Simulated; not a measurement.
# Calculated records

## Structural relaxation of glassy CaAl2Si2O8 (156 atoms)

The cell holds 156 atoms: 24 Al, 12 Ca, 96 O and 24 Si. Its edges and angles: a = 12.697 Å, b = 12.697 Å, c = 12.697 Å, α = 90.0°, β = 90.0°, γ = 90.0°. 156 atoms (24 Al, 12 Ca, 96 O, 24 Si) placed at random at 2.71 g/cm^3, melted at 4500 K for 20 ps at fixed volume with the Morse and Coulomb pair potential with partial charges (Pedone, Malavasi, Menziani, Cormack and Segre, J. Phys. Chem. B 110, 11780 (2006)). Quenched from 4500 K to 300 K at 20 K/ps and fixed volume, held 5 ps. The density is a measured one.; then relaxed.

- method: Kohn-Sham DFT, PBE, PAW (set soft_2), plane waves
- program: unnamed code
- settings of one run: cutoff 420 eV, 1×1×1 k-mesh, fixed occupations, threads 4, repeats 1×1×1
- cost: 3 runs, 23 min in all on 4 threads of Arm Neoverse V1, shared host (the runs of this entry)
- notes: One k-point samples the zone, so gaps and level spacings can miss the band edges. The highest filled and lowest empty levels differ by 3.85 eV (at Γ alone); a semilocal functional tends to put such gaps too low. In a disordered cell it changes from sample to sample, and tail or defect levels can set it. Only the Γ point is sampled, in a cell whose shortest periodic width is 13 Å.
- energy change in the relaxation: -84.44 meV/atom
- r.m.s. displacement: 0.277 Å
- largest displacement: 0.966 Å
- free energy per atom: -670.7770 eV/atom
- pressure: -0.7423 GPa
- r.m.s. force component: 0.00599 eV/Å
- spacing of highest filled and lowest empty level: 3.85 eV
- wall time of the 3 DFT runs: 23 min

Relaxation lowers the energy by 84.4 meV/atom and moves atoms by 0.28 Å r.m.s.; the r.m.s. force component goes from 1.3 to 0.0060 eV/Å, the pressure goes from 4.5 to -0.74 GPa, and the gap from 3.44 to 3.85 eV. By the final cutoffs 5 of 259 bonded pairs parted and 10 joined. First to last step the energy falls by 13.173 eV; the largest move, 0.97 Å, is that of O84.

[Hosts, paths, dates, database ids (printed as entryN), source tags and the programs' standing remarks are cut or masked in the printed files.]
